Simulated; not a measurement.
# YOF (P4/nmm): the host for defect calculations

Aim: the runs on the perfect crystal YOF (P4/nmm) that a defect calculation needs first.

Method: plane-wave PAW DFT, LDA; single point of the host's primitive cell on a dense mesh, in the first sound run; inputs show where later runs differ.

**1. The structure**

The structure is tetragonal, space group P4/nmm (No. 129). Conventional cell: a = 3.771 Å, b = 3.771 Å, c = 5.355 Å, α = 90.00°, β = 90.00°, γ = 90.00°. Nearest to Y lie 4 O at 2.20 Å and 4 F at 2.43 Å. Nearest to O lie 4 Y at 2.20 Å. Nearest to F lie 4 Y at 2.43 Å. Farther neighbours and most contacts between anions are not listed.

**2. Primitive cell on a dense mesh**

A dense mesh gives the host's converged energy, against which the supercell's sampling is tested.

dense/input.yaml

```yaml
crystal:
  lattice:
    - [3.7707265118, 0.0, 0.0]
    - [0.0, 3.7707265118, 0.0]
    - [0.0, 0.0, 5.3553277103]
  atoms:
    - { symbol: "Y", position: [0.5, 0.0, 0.7131673423] }
    - { symbol: "Y", position: [0.0, 0.5, 0.2868326577] }
    - { symbol: O, position: [0.0, 0.0, 0.5] }
    - { symbol: O, position: [0.5, 0.5, 0.5] }
    - { symbol: F, position: [0.5, 0.5, 0.0] }
    - { symbol: F, position: [0.0, 0.0, 0.0] }
basis:
  ecutwfc: 420
  xc_grid: 2
hamiltonian:
  xc: lda
kpoints:
  mp_grid: { grid: [7, 7, 5] }
scf:
  occupations: { method: fermi_dirac, width: 0.01 }
  max_iter: 80
```

The run is started by

```console
$ dft run input.yaml --threads 4 --pin off --max-ram 7536MiB --backend cpu --events-out ev --progress --plain --runs-dir out
```

Numbers of over 12 decimals in the logs are rounded to 6 here.

What it wrote:

```text
Engine: dft, x86_64-unknown-linux-gnu
Pseudopotentials: kind: paw
Pseudopotential: Y, paw, valence charge 11, recommended cutoff 420 eV (normal), Y.paw
Pseudopotential: O, paw, valence charge 6, recommended cutoff 420 eV (normal), O.paw
Pseudopotential: F, paw, valence charge 7, recommended cutoff 420 eV (normal), F.paw
Functional definition: SPW92
  exchange = slater_x
  correlation = pw_c
Crystal: 6 atoms, lattice volume = 76.144 Å³
Basis set: ecut = 420 eV, 1465 PW (Γ), exchange–correlation on 54×54×72 points (8 copies of the dense FFT grid, shifted against one another)
Bands: 30, of which v1, the nominal top of the filled ones, is band 24 counted from 1 (23 counted from 0)
Symmetry: 16 space group operations
Space group: P4/nmm (ITA 129), of the structure as read, at distance tolerance 4.2e-5 Å
k-points: 30 of 245
Non-local potential: Y, projectors of the file, l = 0: 3, l = 1: 2, l = 2: 2, l = 3: 1
Non-local potential: O, projectors of the file, l = 0: 2, l = 1: 2, l = 2: 1
Non-local potential: F, projectors of the file, l = 0: 2, l = 1: 2, l = 2: 1
PAW form: soft (Blöchl's): semilocal exchange-correlation on the pseudo side does not see the compensation charge
PAW frozen core: Y, regenerated for the run's functional, and the local potential with it (the file was generated under x = pbe(κ = 0.804, μ = 0.219515), c = pbe(β = 0.066725))
PAW frozen core: O, regenerated for the run's functional, and the local potential with it (the file was generated under x = pbe(κ = 0.804, μ = 0.219515), c = pbe(β = 0.066725))
PAW frozen core: F, regenerated for the run's functional, and the local potential with it (the file was generated under x = pbe(κ = 0.804, μ = 0.219515), c = pbe(β = 0.066725))
PAW one-centre angular grid: Y, 590 points (default); XC on 64 Gauss nodes
PAW one-centre angular grid: O, 110 points (default); XC on 64 Gauss nodes
PAW one-centre angular grid: F, 110 points (default); XC on 64 Gauss nodes
Initial density: superposition of atomic densities (neutral atoms: chi_scale 0, normalization atom), corrected by the library's trained network
Initial wavefunctions: pseudopotential atomic-orbital guess
Functional: x = slater, c = lda
SCF iter   1: F=—  HF=-10202.544266 eV  |F-HF|=—  |Δ(HF+E_count)|=         —  Δρ=1.91e-2  dr2=2.25e-1  ethr=1.77e-3  ⟨swp⟩=5.6  Hψ=3802  notcnv=0
preconditioner: auto → Resta (q_TF=auto, 2.526 Å⁻¹)  ε∞=3.8  [insulator: Δε(μ)=4.827 eV  Ē_g=16.865 eV  σ=0.010 eV  W_gap=1.00  n_scr=20 (ndim 8)  ℏωp=28.2 eV  f_vac=0.059  D(μ)=0.00/eV (n_scr^D=0)  ε∞_Penn≈3.8]
SCF iter   2: F=—  HF=-10202.487732 eV  |F-HF|=—  |Δ(HF+E_count)|=   5.65e-2  Δρ=5.62e-3  dr2=7.85e-3  ethr=4.69e-4  ⟨swp⟩=2.0  Hψ=1634  notcnv=0  defer=37
SCF iter   3: F=—  HF=-10202.485820 eV  |F-HF|=—  |Δ(HF+E_count)|=   1.91e-3  Δρ=2.38e-3  dr2=1.98e-3  ethr=1.64e-5  ⟨swp⟩=2.0  Hψ=1415  notcnv=0  defer=10
automatic band count: iteration 3 solves 29 bands in place of 30: the levels show a gap, and the empty bands left out lie too high to hold charge; the band table lists the bands solved (type scf.n_extra_bands for more)
SCF iter   4: F=—  HF=-10202.485447 eV  |F-HF|=—  |Δ(HF+E_count)|=   3.73e-4  Δρ=1.01e-3  dr2=5.11e-4  ethr=4.13e-6  ⟨swp⟩=2.1  Hψ=1202  notcnv=0  defer=10
SCF iter   5: F=—  HF=-10202.485317 eV  |F-HF|=—  |Δ(HF+E_count)|=   1.29e-4  Δρ=1.42e-4  dr2=1.75e-5  ethr=1.06e-6  ⟨swp⟩=2.0  Hψ=1282  notcnv=0  defer=10
SCF iter   6: F=—  HF=-10202.485320 eV  |F-HF|=—  |Δ(HF+E_count)|=   2.64e-6  Δρ=3.98e-5  dr2=1.12e-6  ethr=3.65e-8  ⟨swp⟩=2.3  Hψ=1461  notcnv=0  defer=10
SCF iter   7: F=-10202.485320 eV  HF=-10202.485320 eV  |F-HF|=1.45e-8  |Δ(HF+E_count)|=   1.16e-7  Δρ=6.20e-6  dr2=2.24e-8  ethr=2.08e-10  ⟨swp⟩=3.0  Hψ=2055  notcnv=0
SCF 1 converged in 7 iterations: F = -10202.485320 eV  dr2 = 2.24e-8
  greatest PAW one-centre occupation: 0.993 electrons in one spin orbital (limit 2), on the Y atom at site 1 (counted from 0), in its partial waves of l = 0
SCF converged after 7 iterations
Free energy (F): -10202.485320 eV
Harris-Foulkes:  -10202.485320 eV  (|F-HF|=1.45e-8)
Internal energy: -10202.485320 eV  (E = F + TS)
E sigma→0 (E₀):  -10202.485320 eV
Fermi energy:    11.129801 eV
--- Per-component energies (eV) ---
  E_band       = -199.019154
  E_kinetic    = 1379.751105
  E_local      = -2710.929194  (includes V_loc(G=0)·N_el)
  E_nonlocal   = 358.813322
  E_hartree    = 944.207405
  E_xc         = -650.457750
  E_vxc        = -793.409765  (∫ρ·V_xc dr)
  E_paw        = -6118.775067  (= ΣΔE_a)
  E_vpaw       = -321.669442  (= ΣTr[D̂ρ^β])
  E_aug_tail   = 0.009203  (compensation charges beyond the density's cutoff)
  E_ewald      = -3406.183863
  E_core_change = 1.079518  (= ΣΔE_core)
  E_smearing   = -0.000000  (= −TS)
  E_closure    = 0.000000  (closes the sum)
  Σ components = -10202.485320   (vs F -10202.485320, Δ=0.00e0)
```

Wall time 0.65 s (4 threads of Intel Xeon Platinum 8488C (Sapphire Rapids), shared host); peak memory 0.41 GiB.

**3. Self-consistent run**

This step: plane-wave PAW DFT, LDA; single point of the defect-free supercell, a test of its k-points.

System of this step: YOF (P4/nmm). The cell holds 48 atoms: 16 Y, 16 O and 16 F. Its edges and angles: a = 7.541 Å, b = 7.541 Å, c = 10.711 Å, α = 90.0°, β = 90.0°, γ = 90.0°.

pristine.sampling/input.yaml

```yaml
crystal:
  lattice:
    - [7.5414530236, 0.0, 0.0]
    - [0.0, 7.5414530236, 0.0]
    - [0.0, 0.0, 10.7106554206]
  atoms:
    - { symbol: "Y", position: [0.25, 0.0, 0.3565836712] }
    - { symbol: "Y", position: [0.0, 0.25, 0.1434163288] }
    - { symbol: O, position: [0.0, 0.0, 0.25] }
    - { symbol: O, position: [0.25, 0.25, 0.25] }
    - { symbol: F, position: [0.25, 0.25, 0.0] }
    - { symbol: F, position: [0.0, 0.0, 0.0] }
    - { symbol: "Y", position: [0.25, 0.0, 0.8565836712] }
    - { symbol: "Y", position: [0.0, 0.25, 0.6434163288] }
    - { symbol: O, position: [0.0, 0.0, 0.75] }
    - { symbol: O, position: [0.25, 0.25, 0.75] }
    - { symbol: F, position: [0.25, 0.25, 0.5] }
    - { symbol: F, position: [0.0, 0.0, 0.5] }
    - { symbol: "Y", position: [0.25, 0.5, 0.3565836712] }
    - { symbol: "Y", position: [0.0, 0.75, 0.1434163288] }
    - { symbol: O, position: [0.0, 0.5, 0.25] }
    - { symbol: O, position: [0.25, 0.75, 0.25] }
    - { symbol: F, position: [0.25, 0.75, 0.0] }
    - { symbol: F, position: [0.0, 0.5, 0.0] }
    - { symbol: "Y", position: [0.25, 0.5, 0.8565836712] }
    - { symbol: "Y", position: [0.0, 0.75, 0.6434163288] }
    - { symbol: O, position: [0.0, 0.5, 0.75] }
    - { symbol: O, position: [0.25, 0.75, 0.75] }
    - { symbol: F, position: [0.25, 0.75, 0.5] }
    - { symbol: F, position: [0.0, 0.5, 0.5] }
    - { symbol: "Y", position: [0.75, 0.0, 0.3565836712] }
    - { symbol: "Y", position: [0.5, 0.25, 0.1434163288] }
    - { symbol: O, position: [0.5, 0.0, 0.25] }
    - { symbol: O, position: [0.75, 0.25, 0.25] }
    - { symbol: F, position: [0.75, 0.25, 0.0] }
    - { symbol: F, position: [0.5, 0.0, 0.0] }
    - { symbol: "Y", position: [0.75, 0.0, 0.8565836712] }
    - { symbol: "Y", position: [0.5, 0.25, 0.6434163288] }
    - { symbol: O, position: [0.5, 0.0, 0.75] }
    - { symbol: O, position: [0.75, 0.25, 0.75] }
    - { symbol: F, position: [0.75, 0.25, 0.5] }
    - { symbol: F, position: [0.5, 0.0, 0.5] }
    - { symbol: "Y", position: [0.75, 0.5, 0.3565836712] }
    - { symbol: "Y", position: [0.5, 0.75, 0.1434163288] }
    - { symbol: O, position: [0.5, 0.5, 0.25] }
    - { symbol: O, position: [0.75, 0.75, 0.25] }
    - { symbol: F, position: [0.75, 0.75, 0.0] }
    - { symbol: F, position: [0.5, 0.5, 0.0] }
    - { symbol: "Y", position: [0.75, 0.5, 0.8565836712] }
    - { symbol: "Y", position: [0.5, 0.75, 0.6434163288] }
    - { symbol: O, position: [0.5, 0.5, 0.75] }
    - { symbol: O, position: [0.75, 0.75, 0.75] }
    - { symbol: F, position: [0.75, 0.75, 0.5] }
    - { symbol: F, position: [0.5, 0.5, 0.5] }
basis:
  ecutwfc: 420
  xc_grid: 2
hamiltonian:
  xc: lda
kpoints:
  mp_grid: { grid: [1, 1, 1] }
scf:
  occupations: { method: fermi_dirac, width: 0.01 }
  max_iter: 80
```

What it wrote:

```text
[...]
Crystal: 48 atoms, lattice volume = 609.153 Å³
Basis set: ecut = 420 eV, 11907 PW (Γ), exchange–correlation on 108×108×144 points (8 copies of the dense FFT grid, shifted against one another)
Bands: 240, of which v1, the nominal top of the filled ones, is band 192 counted from 1 (191 counted from 0)
Symmetry: 128 space group operations
[...]
k-points: 1
[...]
SCF iter   1: F=—  HF=-81618.454445 eV  |F-HF|=—  |Δ(HF+E_count)|=         —  Δρ=1.67e-2  dr2=1.27e0  ethr=1.77e-3  ⟨swp⟩=6.0  Hψ=920  notcnv=0  defer=8
[...]
SCF iter   7: F=-81618.112157 eV  HF=-81618.112157 eV  |F-HF|=9.37e-8  |Δ(HF+E_count)|=   1.23e-6  Δρ=4.67e-6  dr2=1.50e-7  ethr=1.59e-10  ⟨swp⟩=3.0  Hψ=480  notcnv=0
SCF 1 converged in 7 iterations: F = -81618.112157 eV  dr2 = 1.50e-7
[...]
SCF converged after 7 iterations
Free energy (F): -81618.112157 eV
[...]
Internal energy: -81618.112157 eV  (E = F + TS)
E sigma→0 (E₀):  -81618.112157 eV
Fermi energy:    11.100505 eV
[...]
```

It took 1.5 s on 4 threads; peak memory 0.75 GiB.

This step gave:

* energy over dense mesh: 0.03688 eV/atom

**4. Defect free supercell relaxed from its symmetric sites**

This cell, the one that will hold the defects, is built from the relaxed host. Its coarser k-points can move the atoms a little, so it is relaxed from the symmetric sites, as the reference for the test of stability.

This step: plane-wave PAW DFT, LDA; relaxation of the defect-free supercell from its symmetric sites.

pristine.symmetric/input.yaml, as its differences from pristine.sampling/input.yaml of step 3:

```diff
@@ -64 +64,12 @@
   max_iter: 80
+output:
+  forces: true
+relax:
+  f_tol: 0.01
+  max_steps: 60
+  escape_saddle: false
+checkpoint:
+  write: "../pristine.symmetric.run"
+  compress: false
+  write_wavefunctions: false
+  write_every: 100000
```

What it wrote:

```text
[... repeated set-up lines and file paths are left out, and long positions are rounded to six places ...]
[...]
Crystal: 48 atoms, lattice volume = 609.153 Å³
Basis set: ecut = 420 eV, 11907 PW (Γ), exchange–correlation on 108×108×144 points (8 copies of the dense FFT grid, shifted against one another)
Bands: 240, of which v1, the nominal top of the filled ones, is band 192 counted from 1 (191 counted from 0)
Symmetry: 128 space group operations
[...]
k-points: 1
[...]
SCF iter   1: F=—  HF=-81618.454442 eV  |F-HF|=—  |Δ(HF+E_count)|=         —  Δρ=1.67e-2  dr2=1.27e0  ethr=1.77e-3  ⟨swp⟩=6.0  Hψ=920  notcnv=0  defer=8
[...]
SCF iter   7: F=-81618.112157 eV  HF=-81618.112157 eV  |F-HF|=8.54e-8  |Δ(HF+E_count)|=   1.42e-6  Δρ=4.81e-6  dr2=1.51e-7  ethr=6.51e-10  ⟨swp⟩=3.0  Hψ=628  notcnv=0
SCF 1 converged in 7 iterations: F = -81618.112157 eV  dr2 = 1.51e-7
[...]
relax step   1: F+E_penalty+E_count = -81618.11215730 eV  Δ(F+E_penalty+E_count) = +0.000e0 eV  max|allowed force component| = 1.687e-2 eV/Å  Δτ_max = 0.0000 Å  (7 SCF iters, dr2 threshold 2.50e-6 eV, accepted)
[... the SCF cycles and remarks between the steps are left out from here to the last step ...]
relax step   2: F+E_penalty+E_count = -81618.11220929 eV  Δ(F+E_penalty+E_count) = -5.199e-5 eV  max|allowed force component| = 1.010e-2 eV/Å  Δτ_max = 0.0010 Å  (5 SCF iters, accepted)
SCF iter   1: F=—  HF=-81618.113143 eV  |F-HF|=—  |Δ(HF+E_count)|=         —  Δρ=5.40e-5  dr2=1.47e-5  ethr=3.85e-8  ⟨swp⟩=2.0  Hψ=394  notcnv=0  defer=41
[...]
SCF iter   4: F=-81618.112238 eV  HF=-81618.112238 eV  |F-HF|=9.46e-10  |Δ(HF+E_count)|=   6.18e-8  Δρ=2.10e-6  dr2=1.83e-8  ethr=2.60e-11  ⟨swp⟩=4.0  Hψ=720  notcnv=0
SCF 3 converged in 4 iterations: F = -81618.112238 eV  dr2 = 1.83e-8
relax step   3: F+E_penalty+E_count = -81618.11223834 eV  Δ(F+E_penalty+E_count) = -2.905e-5 eV  max|allowed force component| = 1.760e-5 eV/Å  Δτ_max = 0.0004 Å  (4 SCF iters, accepted)
SCF converged after 4 iterations
Free energy (F): -81618.112238 eV
[...]
Internal energy: -81618.112238 eV  (E = F + TS)
E sigma→0 (E₀):  -81618.112238 eV
Fermi energy:    11.102797 eV
[...]
--- Forces (eV/Å), atoms counted from 1 ---
  atom   1  Y     -0.00000000     0.00000000     0.00001760
  atom   2  Y     -0.00000000     0.00000000    -0.00001760
  atom   3  O      0.00000000    -0.00000000    -0.00000000
  atom   4  O     -0.00000000     0.00000000     0.00000000
  atom   5  F     -0.00000000    -0.00000000     0.00000000
  atom   6  F      0.00000000     0.00000000     0.00000000
  atom   7  Y     -0.00000000     0.00000000     0.00001760
  atom   8  Y     -0.00000000     0.00000000    -0.00001760
  atom   9  O      0.00000000     0.00000000     0.00000000
  atom  10  O      0.00000000     0.00000000     0.00000000
  atom  11  F     -0.00000000    -0.00000000    -0.00000000
  atom  12  F      0.00000000     0.00000000    -0.00000000
  atom  13  Y     -0.00000000     0.00000000     0.00001760
  atom  14  Y     -0.00000000    -0.00000000    -0.00001760
  atom  15  O      0.00000000     0.00000000     0.00000000
  atom  16  O      0.00000000     0.00000000    -0.00000000
  atom  17  F     -0.00000000    -0.00000000     0.00000000
  atom  18  F     -0.00000000     0.00000000     0.00000000
  atom  19  Y     -0.00000000     0.00000000     0.00001760
  atom  20  Y     -0.00000000     0.00000000    -0.00001760
  atom  21  O      0.00000000    -0.00000000     0.00000000
  atom  22  O      0.00000000    -0.00000000    -0.00000000
  atom  23  F     -0.00000000    -0.00000000    -0.00000000
  atom  24  F     -0.00000000     0.00000000    -0.00000000
  atom  25  Y     -0.00000000     0.00000000     0.00001760
  atom  26  Y     -0.00000000    -0.00000000    -0.00001760
  atom  27  O      0.00000000    -0.00000000     0.00000000
  atom  28  O      0.00000000     0.00000000     0.00000000
  atom  29  F     -0.00000000    -0.00000000     0.00000000
  atom  30  F     -0.00000000    -0.00000000     0.00000000
  atom  31  Y     -0.00000000     0.00000000     0.00001760
  atom  32  Y     -0.00000000    -0.00000000    -0.00001760
  atom  33  O      0.00000000    -0.00000000    -0.00000000
  atom  34  O     -0.00000000     0.00000000    -0.00000000
  atom  35  F     -0.00000000    -0.00000000    -0.00000000
  atom  36  F     -0.00000000    -0.00000000     0.00000000
  atom  37  Y     -0.00000000     0.00000000     0.00001760
  atom  38  Y     -0.00000000    -0.00000000    -0.00001760
  atom  39  O      0.00000000     0.00000000     0.00000000
  atom  40  O      0.00000000     0.00000000    -0.00000000
  atom  41  F     -0.00000000    -0.00000000     0.00000000
  atom  42  F     -0.00000000    -0.00000000     0.00000000
  atom  43  Y     -0.00000000     0.00000000     0.00001760
  atom  44  Y     -0.00000000    -0.00000000    -0.00001760
  atom  45  O      0.00000000     0.00000000    -0.00000000
  atom  46  O      0.00000000     0.00000000     0.00000000
  atom  47  F     -0.00000000    -0.00000000     0.00000000
  atom  48  F     -0.00000000     0.00000000     0.00000000
  max |Σ_I F_I| component: 1.03e-23 eV/Å
--- Relaxed structure (3 steps of the walk, 3 accepted, 0 SCFs on fresh bases) ---
  F+E_penalty+E_count = -81618.11223834 eV   max|allowed force component| = 1.760e-5 eV/Å
  atoms:
    - { symbol: Y, position: [0.250000, 0, 0.356640] }
    - { symbol: Y, position: [0, 0.250000, 0.143360] }
    - { symbol: O, position: [0, 0, 0.250000] }
    - { symbol: O, position: [0.250000, 0.250000, 0.250000] }
    - { symbol: F, position: [0.250000, 0.250000, 0] }
    - { symbol: F, position: [0, 0, 0] }
    - { symbol: Y, position: [0.250000, 0, 0.856640] }
    - { symbol: Y, position: [0, 0.250000, 0.643360] }
    - { symbol: O, position: [0, 0, 0.75] }
    - { symbol: O, position: [0.250000, 0.250000, 0.75] }
    - { symbol: F, position: [0.250000, 0.250000, 0.500000] }
    - { symbol: F, position: [0, 0, 0.500000] }
    - { symbol: Y, position: [0.250000, 0.500000, 0.356640] }
    - { symbol: Y, position: [0, 0.750000, 0.143360] }
    - { symbol: O, position: [0, 0.500000, 0.250000] }
    - { symbol: O, position: [0.250000, 0.750000, 0.250000] }
    - { symbol: F, position: [0.250000, 0.750000, 0] }
    - { symbol: F, position: [0, 0.500000, 0] }
    - { symbol: Y, position: [0.250000, 0.500000, 0.856640] }
    - { symbol: Y, position: [0, 0.750000, 0.643360] }
    - { symbol: O, position: [0, 0.500000, 0.75] }
    - { symbol: O, position: [0.250000, 0.750000, 0.75] }
    - { symbol: F, position: [0.250000, 0.750000, 0.500000] }
    - { symbol: F, position: [0, 0.500000, 0.500000] }
    - { symbol: Y, position: [0.750000, 0, 0.356640] }
    - { symbol: Y, position: [0.500000, 0.250000, 0.143360] }
    - { symbol: O, position: [0.500000, 0, 0.250000] }
    - { symbol: O, position: [0.750000, 0.250000, 0.250000] }
    - { symbol: F, position: [0.750000, 0.250000, 0] }
    - { symbol: F, position: [0.500000, 0, 0] }
    - { symbol: Y, position: [0.750000, 0, 0.856640] }
    - { symbol: Y, position: [0.500000, 0.250000, 0.643360] }
    - { symbol: O, position: [0.500000, 0, 0.75] }
    - { symbol: O, position: [0.750000, 0.250000, 0.75] }
    - { symbol: F, position: [0.750000, 0.250000, 0.500000] }
    - { symbol: F, position: [0.500000, 0, 0.500000] }
    - { symbol: Y, position: [0.750000, 0.500000, 0.356640] }
    - { symbol: Y, position: [0.500000, 0.750000, 0.143360] }
    - { symbol: O, position: [0.500000, 0.500000, 0.250000] }
    - { symbol: O, position: [0.750000, 0.750000, 0.250000] }
    - { symbol: F, position: [0.750000, 0.750000, 0] }
    - { symbol: F, position: [0.500000, 0.500000, 0] }
    - { symbol: Y, position: [0.750000, 0.500000, 0.856640] }
    - { symbol: Y, position: [0.500000, 0.750000, 0.643360] }
    - { symbol: O, position: [0.500000, 0.500000, 0.75] }
    - { symbol: O, position: [0.750000, 0.750000, 0.75] }
    - { symbol: F, position: [0.750000, 0.750000, 0.500000] }
    - { symbol: F, position: [0.500000, 0.500000, 0.500000] }
```

The job ended after 4 s (4 threads; peak memory 0.79 GiB).

Hardly anything moved in the relaxation; the energy changed by under 0.2 meV an atom.

[end of part 1 of 2]

[Logs are printed without paths, hosts, clocks, repeated set-up lines and the standing remarks that a program may print on its own settings, such as how far it seeks lower states.]

[Hosts, paths, dates, database ids (printed as entryN), source tags and the programs' standing remarks are cut or masked in the printed files.]

[Runs of the host that timed out are not shown.]

[For some hosts the program warned that the k-mesh of the response run may be too coarse for force constants and the static dielectric constant; such warnings are not always shown.]
